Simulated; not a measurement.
# Angle-resolved view of monolayer PbBi2Te2S2, part 2 of 2

How far below the vacuum do the levels of monolayer PbBi2Te2S2 lie, and where along the normal do they sit? Spin–orbit coupling is left out of the bands unless a step names it.

DFT, PBEsol, plane-wave PAW, default files, scalar-relativistic (the session's first sound run).

So far, gap on the k-mesh (eV): step 2 (the crystal that the slab is cut from) 0.258.

**4. Bands by layer (continued)**

How the area divides among the shells (%):

```tsv
shell	21.2 eV	40.8 eV	100 eV	1486.7 eV	5414.7 eV
Te 5s	0.3	1.9	5.5	3.3	4.2
Te 5p	59.3	11.6	4.0	5.3	4.6
Bi 6s	2.0	0.2	0.5	1.8	3.4
Bi 6p	18.2	2.4	0.7	1.4	2.7
Bi 5d	0.0	74.9	78.0	60.1	56.8
S 3s	0.0	0.4	1.4	2.7	2.1
S 3p	17.6	0.5	3.6	1.5	0.3
Pb 6p	1.9	0.1	0.0	0.3	0.6
Pb 5d	0.0	8.0	6.1	22.9	23.8
```

Cross sections used, in Mb an electron:

```tsv
shell	21.2 eV	40.8 eV	100 eV	1486.7 eV	5414.7 eV
Te 5s	0.034	0.053	0.042	8.4e-4	7.4e-5
Te 5p	1.4	0.15	0.020	6.2e-4	3.9e-5
Bi 6s	0.44	0.037	0.016	5.5e-4	6.3e-5
Bi 6p	1.4	0.22	0.019	3.6e-4	3.9e-5
Bi 5d	-	2.4	0.42	0.0041	2.3e-4
S 3s	-	0.21	0.12	9.8e-4	4.3e-5
S 3p	1.1	0.14	0.13	2.5e-4	3.5e-6
Pb 6p	0.99	0.16	0.014	2.8e-4	3.0e-5
Pb 5d	-	4.5	0.35	0.0037	2.0e-4
```

Regions along c: top from 15.2 to 21.7 Å, middle from 10.3 to 15.2 Å.

States with weight above 0.08 nearest the zero at K of the zone, within the window kept, -7.6 to 5.0 eV (levels that the program groups as degenerate share a row):

```tsv
E (eV)	weight, total	weight, top	weight, middle
-3.44	2.00	0.65	0.70
-2.74	1.00	0.37	0.26
-1.81	2.00	0.61	0.77
-1.38	1.00	0.37	0.27
-0.61	2.00	0.55	0.90
-0.18	1.00	0.21	0.57
2.53	2.00	0.66	0.68
3.32	1.00	0.33	0.35
3.69	2.00	0.65	0.71
3.91	1.00	0.33	0.33
```

States with weight above 0.08 nearest the zero at Γ of the zone, within the window kept, -7.6 to 5.0 eV (levels that the program groups as degenerate share a row):

```tsv
E (eV)	weight, total	weight, top	weight, middle
-1.75	2.00	0.19	1.62
-1.41	1.00	0.21	0.57
-1.06	1.00	0.31	0.37
-0.69	1.00	0.34	0.32
-0.53	2.00	0.91	0.18
-0.45	2.00	0.90	0.19
-0.27	1.00	0.29	0.41
0.65	1.00	0.27	0.45
1.72	1.00	0.32	0.36
1.83	2.00	0.65	0.71
```

States with weight above 0.08 nearest the zero at M of the zone, within the window kept, -7.6 to 5.0 eV (levels that the program groups as degenerate share a row):

```tsv
E (eV)	weight, total	weight, top	weight, middle
-2.68	1.00	0.26	0.47
-2.40	1.00	0.31	0.39
-2.06	1.00	0.33	0.33
-1.40	1.00	0.34	0.32
-1.32	1.00	0.38	0.23
-0.86	1.00	0.30	0.39
-0.82	1.00	0.30	0.40
-0.29	1.00	0.26	0.49
1.59	1.00	0.29	0.41
2.66	1.00	0.33	0.34
```

The largest force component on a free atom is 0.103 eV/Å. The relaxation held a dispersion term that this run leaves out, so the two needn't agree; the term doesn't enter the levels.

**5. With RPBE**

This step: DFT, RPBE, plane-wave PAW, default files, scalar-relativistic.

The run is repeated with RPBE on the same cell, to see how much the levels hang on the functional.

File input.yaml:

```yaml
crystal:
  lattice:
    - [4.2701000002, 0.0, 0.0]
    - [-2.1350500001, 3.6980150768, 0.0]
    - [0.0, 0.0, 25.4540012116]
  atoms:
    - { symbol: Te, position: [0.6666666667, 0.3333333333, 0.6968517443] }
    - { symbol: Bi, position: [0.0, 0.0, 0.6285625414] }
    - { symbol: S, position: [0.3333333333, 0.6666666667, 0.5629699189] }
    - { symbol: Pb, position: [0.6666666667, 0.3333333333, 0.5] }
    - { symbol: S, position: [0.0, 0.0, 0.4370300811] }
    - { symbol: Bi, position: [0.3333333333, 0.6666666667, 0.3714374586] }
    - { symbol: Te, position: [0.6666666667, 0.3333333333, 0.3031482557] }
kpoints:
  mp_grid: { grid: [6, 6, 1] }
scf:
  occupations: { method: fermi_dirac, width: 0.02 }
  n_extra_bands: 12
hamiltonian:
  xc: rpbe
  pseudopotentials: { kind: paw }
output:
  forces: true
  write_potential: true
  volumetric_format: []
  eigenstates:
    kpoints:
      - [0.33333333, 0.33333333, 0.0]
      - [0.31666667, 0.31666667, 0.0]
      - [0.3, 0.3, 0.0]
      - [0.28333333, 0.28333333, 0.0]
      - [0.26666667, 0.26666667, 0.0]
      - [0.25, 0.25, 0.0]
      # [... 40 more points ...]
      - [0.36666667, 0.26666667, 0.0]
      - [0.35, 0.3, 0.0]
    e_range: [-8.0, 6.0]
    unfold:
      supercell_matrix: [[1, 0, 0], [0, 1, 0], [0, 0, 1]]
      layers:
        axis: 3
        edges: [0.146002, 0.404234, 0.404334, 0.595666, 0.595766, 0.853997]
```

Command:

```sh
> dft run input.yaml --threads 4 --pin off --max-ram 8192MiB --backend cpu --events-out ev --progress --plain --runs-dir out
```

Run time: 17 s. Hardware: 4 threads of AMD EPYC 7B13 (Zen 3), shared host; peak memory 1.2 GiB; 65 s of CPU time.

This step gave:

```
free energy                                                         : -52537.0675 eV
Fermi energy                                                        : 2.093 eV
gap on the k-mesh                                                   : 0.7906 eV
ionisation potential, upper face                                    : 5.399 eV
upper vacuum level less the lowest empty level (Kohn–Sham affinity) : 4.626 eV
ionisation potential, lower face                                    : 5.399 eV
gap on the path                                                     : 0.7726 eV
```

A(k,E), total over k along the path and E. Zero: valence-band maximum.

Ten even steps from '0' (0.0 eV⁻¹) to '9' (6.2 eV⁻¹), each cell a mean:
```
654455322345554334664211134456
333323456665555553233455543333
767653331112221113444444443467
233456534200000146554444545642
444444465575455664444433333234
000001334555766423211111221100
000000001232123221111111000000
000000000002221000000000000000
000000000111111000111000011000
444444567778987765312222223444
333455444678787677776555554333
445434556554545433434555555544
332233345688888875454333332233
222233545520002455555655544322
334665353000000022333344443333
554334310000000001212222235665
544320000000000000022100011235
000000000000000000000122221000
000000000000000000000000000000
000000000000000000000000000000
000000000122122210000000000000
000000121000000012211000000000
```
Columns: k along the path (Å⁻¹) from 0 to 2.32; rows upwards: E (eV) from -7.29 to 5.01.

Peaks of A(k,E) at the labelled points: for each region the eleven nearest the zero at most, each over 6 % of that point's highest, and the highest may be left out; weight and spread sum the levels within three half widths or 0.3 eV, so near peaks share levels. Peaks of the spectral function, the first 40 of 98 rows:

```tsv
point	weight on	E (eV)	A (1/eV)	weight near the peak	rms spread of levels (eV)
K	total	-4.07	7.818	3	0.06
K	total	-3.41	6.714	2	0
K	total	-2.71	3.481	1	0
K	total	-1.79	6.695	2	0
K	total	-1.39	3.736	1	0
K	total	-0.61	6.674	2	0
K	total	-0.21	3.634	1	0
K	total	2.61	6.521	2	0
K	total	3.39	3.941	1	0
K	total	3.73	7.241	3	0.111
K	total	3.95	4.493	3	0.111
K	top	-4.07	1.718	0.622	0.056
K	top	-3.41	2.136	0.645	0
K	top	-2.71	1.27	0.372	0
K	top	-1.79	2.071	0.616	0
K	top	-1.39	1.34	0.369	0
K	top	-0.61	1.84	0.553	0
K	top	-0.21	0.805	0.213	0
K	top	2.61	2.176	0.669	0
K	top	3.39	1.277	0.326	0
K	top	3.73	2.35	0.99	0.111
K	top	3.95	1.472	0.99	0.111
K	middle	-4.07	4.378	1.754	0.062
K	middle	-3.41	2.438	0.71	0
K	middle	-2.71	0.938	0.256	0
K	middle	-1.79	2.55	0.767	0
K	middle	-1.39	1.057	0.262	0
K	middle	-0.61	2.992	0.893	0
K	middle	-0.21	2.023	0.575	0
K	middle	2.61	2.166	0.661	0
K	middle	3.39	1.385	0.347	0
K	middle	3.73	2.536	1.017	0.109
K	middle	3.95	1.546	1.017	0.109
Γ	total	-1.91	8.887	4	0.073
Γ	total	-1.81	8.988	4	0.073
Γ	total	-1.43	4.345	1	0
Γ	total	-1.05	4.274	1	0
Γ	total	-0.49	12.79	6	0.123
Γ	total	0.79	3.456	1	0
Γ	total	1.87	8.792	3	0.038
```

From the valence-band maximum. Table of planar mean, electrostatic potential by z:

z (Å), planar mean, electrostatic potential (eV) and a bar from the least value:
```
      0.0        5.4 ##############################
      0.5        5.4 ##############################
      1.0        5.4 ##############################
      1.5        5.4 ##############################
      2.0        5.4 ##############################
      2.5        5.4 ##############################
      3.0        5.4 ##############################
      3.5        5.4 ##############################
      4.0        5.4 ##############################
      4.5        5.4 ##############################
      5.0        5.4 ##############################
      5.5        5.3 ##############################
      6.0        5.0 #############################
      6.5        3.9 ###########################
      7.0        0.3 #####################
      7.5        1.3 #######################
      8.0        0.1 ####################
      8.5       -3.2 ##############
      9.0       -7.5 #######
      9.5      -11.0 
     10.0       -5.5 ##########
     10.5       -1.7 #################
     11.0       -2.9 ###############
     11.5       -2.6 ###############
     12.0       -3.2 ##############
     12.5       -6.0 #########
     13.0       -6.0 #########
     13.5       -2.9 ###############
     14.0       -2.8 ###############
     14.5       -2.8 ###############
     15.0       -1.6 #################
     15.5       -6.2 #########
     16.0      -11.1 
     16.5       -6.8 ########
     17.0       -3.1 ###############
     17.5        0.5 #####################
     18.0        1.1 ######################
     18.5        0.5 #####################
     19.0        4.0 ############################
     19.5        5.1 #############################
     20.0        5.3 ##############################
     20.5        5.4 ##############################
     21.0        5.4 ##############################
     21.5        5.4 ##############################
     22.0        5.4 ##############################
     22.5        5.4 ##############################
     23.0        5.4 ##############################
     23.5        5.4 ##############################
     24.0        5.4 ##############################
     24.5        5.4 ##############################
     25.0        5.4 ##############################
```

Levels are drawn here with a half width of 0.1 eV, so heights of A(k,E) don't compare between steps with other widths.

The two runs compared:

```tsv
quantity	this run	base run	difference
ionisation potential, upper face (eV)	5.3986	5.5192	-0.121
upper vacuum level less the lowest empty level (Kohn–Sham affinity) (eV)	4.626	4.8892	-0.263
gap on the path (eV)	0.77260	0.63	0.143
gap on the k-mesh (eV)	0.79062	0.65412	0.137
```

The two runs differ clearly in the gap on the path: 0.773 eV against 0.63 eV.

**6. Maps in the surface zone**

This step: DFT, PBEsol, plane-wave PAW, default files, scalar-relativistic.

Analysers record intensity over the zone at fixed energy, so the same weights are taken on a square grid of wave vectors.

input.yaml, the sections that differ from step 5:

```yaml
hamiltonian:
  xc: pbesol
  pseudopotentials: { kind: paw }
output:
  forces: true
  write_potential: true
  volumetric_format: []
  eigenstates:
    kpoints:
      - [0.2843733, -0.2619376, 0.0]
      - [0.3440088, -0.2917553, 0.0]
      - [0.4036444, -0.3215731, 0.0]
      - [0.46328, -0.3513909, 0.0]
      - [-0.4770845, -0.3812087, 0.0]
      - [-0.4174489, -0.4110265, 0.0]
      # [... 161 more points ...]
      - [-0.0596356, 0.0298178, 0.0]
      - [0.0, 0.0, 0.0]
    e_range: [-3.0, 1.5]
    unfold:
      supercell_matrix: [[1, 0, 0], [0, 1, 0], [0, 0, 1]]
      layers:
        axis: 3
        edges: [0.146002, 0.404234, 0.404334, 0.595666, 0.595766, 0.853997]
# crystal, kpoints, scf: as in step 5
```

Wall time 38 s (4 threads); peak memory 2.1 GiB; 2.5 min of CPU time.

Numbers from this step:

| Quantity | Value |
| --- | --- |
| free energy | -51814.1359 eV |
| Fermi energy | 1.836 eV |
| gap on the k-mesh | 0.6541 eV |
| ionisation potential, upper face | 5.543 eV |
| upper vacuum level less the lowest empty level (Kohn–Sham affinity) | 4.889 eV |
| ionisation potential, lower face | 5.543 eV |

A(k, E = -0.30 eV), top over kx and ky. Zero: valence-band maximum; centre [0, 0, 0]; axes [1, 0, 0], [0, 1, 0].

Ten even steps from '_' (0.30 eV⁻¹) to '@' (2.21 eV⁻¹):
```
____________..::::::__________::::::..____________
::......::::..::::..____..____..::::..::::......::
--::::::::::....::______..______::....::::::::::--
--::--::::::....::..____..____..::....::::::--::--
..______....::::::..__________..::::::....______..
____________..::::--__________--::::..____________
______________..::::..______..::::..______________
______....______::::::......::::::______....______
..______....____..--==--==--==--..____....______..
::..____________..--**++==++**--..____________..::
::::..__________::++++++**++++++::__________..::::
::..::::::::::::--++**++**++**++--::::::::::::..::
......::::::::--++**++**@@**++**++--::::::::......
::..::::::::::::--++**++**++**++--::::::::::::..::
::::..__________::++++++**++++++::__________..::::
::..____________..--**++==++**--..____________..::
..______....____..--==--==--==--..____....______..
______....______::::::......::::::______....______
______________..::::..______..::::..______________
____________..::::--__________--::::..____________
..______....::::::..__________..::::::....______..
--::--::::::....::..____..____..::....::::::--::--
--::::::::::....::______..______::....::::::::::--
::......::::..::::..____..____..::::..::::......::
____________..::::::__________::::::..____________
```
Columns: kx (Å⁻¹) from -1.05 to 1.05; rows upwards: ky (Å⁻¹) from -1.05 to 1.05.

A(k, E = -0.80 eV), top over kx and ky. Zero: valence-band maximum; centre [0, 0, 0]; axes [1, 0, 0], [0, 1, 0].

Values in eV⁻¹, 12 rows by 16 columns, each cell a mean:
```
1.29 1.08 0.81 0.56 0.63 0.70 0.86 1.04 1.04 0.86 0.70 0.63 0.56 0.81 1.08 1.29
1.05 1.04 0.79 0.67 0.65 0.57 0.79 1.02 1.02 0.79 0.57 0.65 0.67 0.79 1.04 1.05
1.34 1.08 0.87 0.65 0.66 0.78 0.90 1.12 1.12 0.90 0.78 0.66 0.65 0.87 1.08 1.34
1.13 1.06 1.06 1.01 0.99 1.00 1.05 1.32 1.32 1.05 1.00 0.99 1.01 1.06 1.06 1.13
0.76 0.76 0.93 1.07 1.28 1.27 1.15 1.31 1.31 1.15 1.27 1.28 1.07 0.93 0.76 0.76
0.66 0.59 0.72 0.96 1.13 1.24 1.32 1.78 1.78 1.32 1.24 1.13 0.96 0.72 0.59 0.66
0.66 0.59 0.72 0.96 1.13 1.24 1.32 1.78 1.78 1.32 1.24 1.13 0.96 0.72 0.59 0.66
0.76 0.76 0.93 1.07 1.28 1.27 1.15 1.31 1.31 1.15 1.27 1.28 1.07 0.93 0.76 0.76
1.13 1.06 1.06 1.01 0.99 1.00 1.05 1.32 1.32 1.05 1.00 0.99 1.01 1.06 1.06 1.13
1.34 1.08 0.87 0.65 0.66 0.78 0.90 1.12 1.12 0.90 0.78 0.66 0.65 0.87 1.08 1.34
1.05 1.04 0.79 0.67 0.65 0.57 0.79 1.02 1.02 0.79 0.57 0.65 0.67 0.79 1.04 1.05
1.29 1.08 0.81 0.56 0.63 0.70 0.86 1.04 1.04 0.86 0.70 0.63 0.56 0.81 1.08 1.29
```
Columns: kx (Å⁻¹) from -1.05 to 1.05; rows upwards: ky (Å⁻¹) from -1.05 to 1.05.

Levels are drawn here with a half width of 0.2 eV, so heights of A(k,E) don't compare between steps with other widths.

In the map at -0.30 eV the intensity peaks 0.00 Å⁻¹ from the map's centre (the map runs past the first zone), and 42 % of the points pass 30 % of that peak; the grid step of 0.09 Å⁻¹ is coarse against sharp contours.

**7. Outcome**

| Item | Value |
| --- | --- |
| ionisation potential | 5.52 eV |
| electron affinity (Kohn–Sham) | 4.89 eV |

In words: The valence top of monolayer PbBi2Te2S2 lies 5.52 eV below the vacuum and the lowest empty level 4.89 eV. The gap on the path is indirect, from a point between Γ and M to Γ. The scalar-relativistic gap is 0.37 eV wider than in the crystal as given, the usual direction, since the bands that disperse along the stacking narrow in few sheets; relaxation of the sheet may add to it. At 21.2 eV the valence spectrum has its highest listed peaks within 9.65 eV at 0.7 eV (Te 5p), 1.9 eV (Te 5p), 2.5 eV (mixed, Te 5p leading) and 3.6 eV (mixed, Te 5p leading). At 1486.7 eV the valence spectrum has its highest listed peaks within 13 eV at 0.6 eV (Te 5p), 1.9 eV (Te 5p), 2.5 eV (mixed, Te 5p leading), 10.9 eV (mixed, Te 5s leading) and 11.7 eV (S 3s), and the deeper Bi 5d line at 22.5 eV is higher still (without the spin–orbit splitting that a measurement shows). The shell named is the one with most of the intensity, cross sections included, not always the one with most states there. With RPBE, the ionisation potential moves from 5.52 to 5.40 eV. The in-plane lattice is the parent's, not this functional's own, and band edges are sensitive to such strain. Where the k-mesh misses a band edge that the path finds, ionisation potential and affinity are moved to the path's edges (steps: bands and rpbe). Semilocal functionals put filled localised shells such as Bi 5d too near the top of the filled states. Spin–orbit coupling is left out, which matters for the heavy atoms here. The affinity uses the Kohn–Sham gap, which is too small, so the true affinity is lower and the true ionisation potential usually higher.

[Logs are printed without paths, hosts, clocks, repeated set-up lines and the standing remarks that a program may print on its own settings, such as how far it seeks lower states.]

[Hosts, paths, dates, database ids (printed as entryN), source tags and the programs' standing remarks are cut or masked in the printed files.]

[Maps of the electrostatic potential energy from the program leave out the sawtooth potential of an applied field or a dipole correction, so their vacuum need not be flat; work functions include it.]
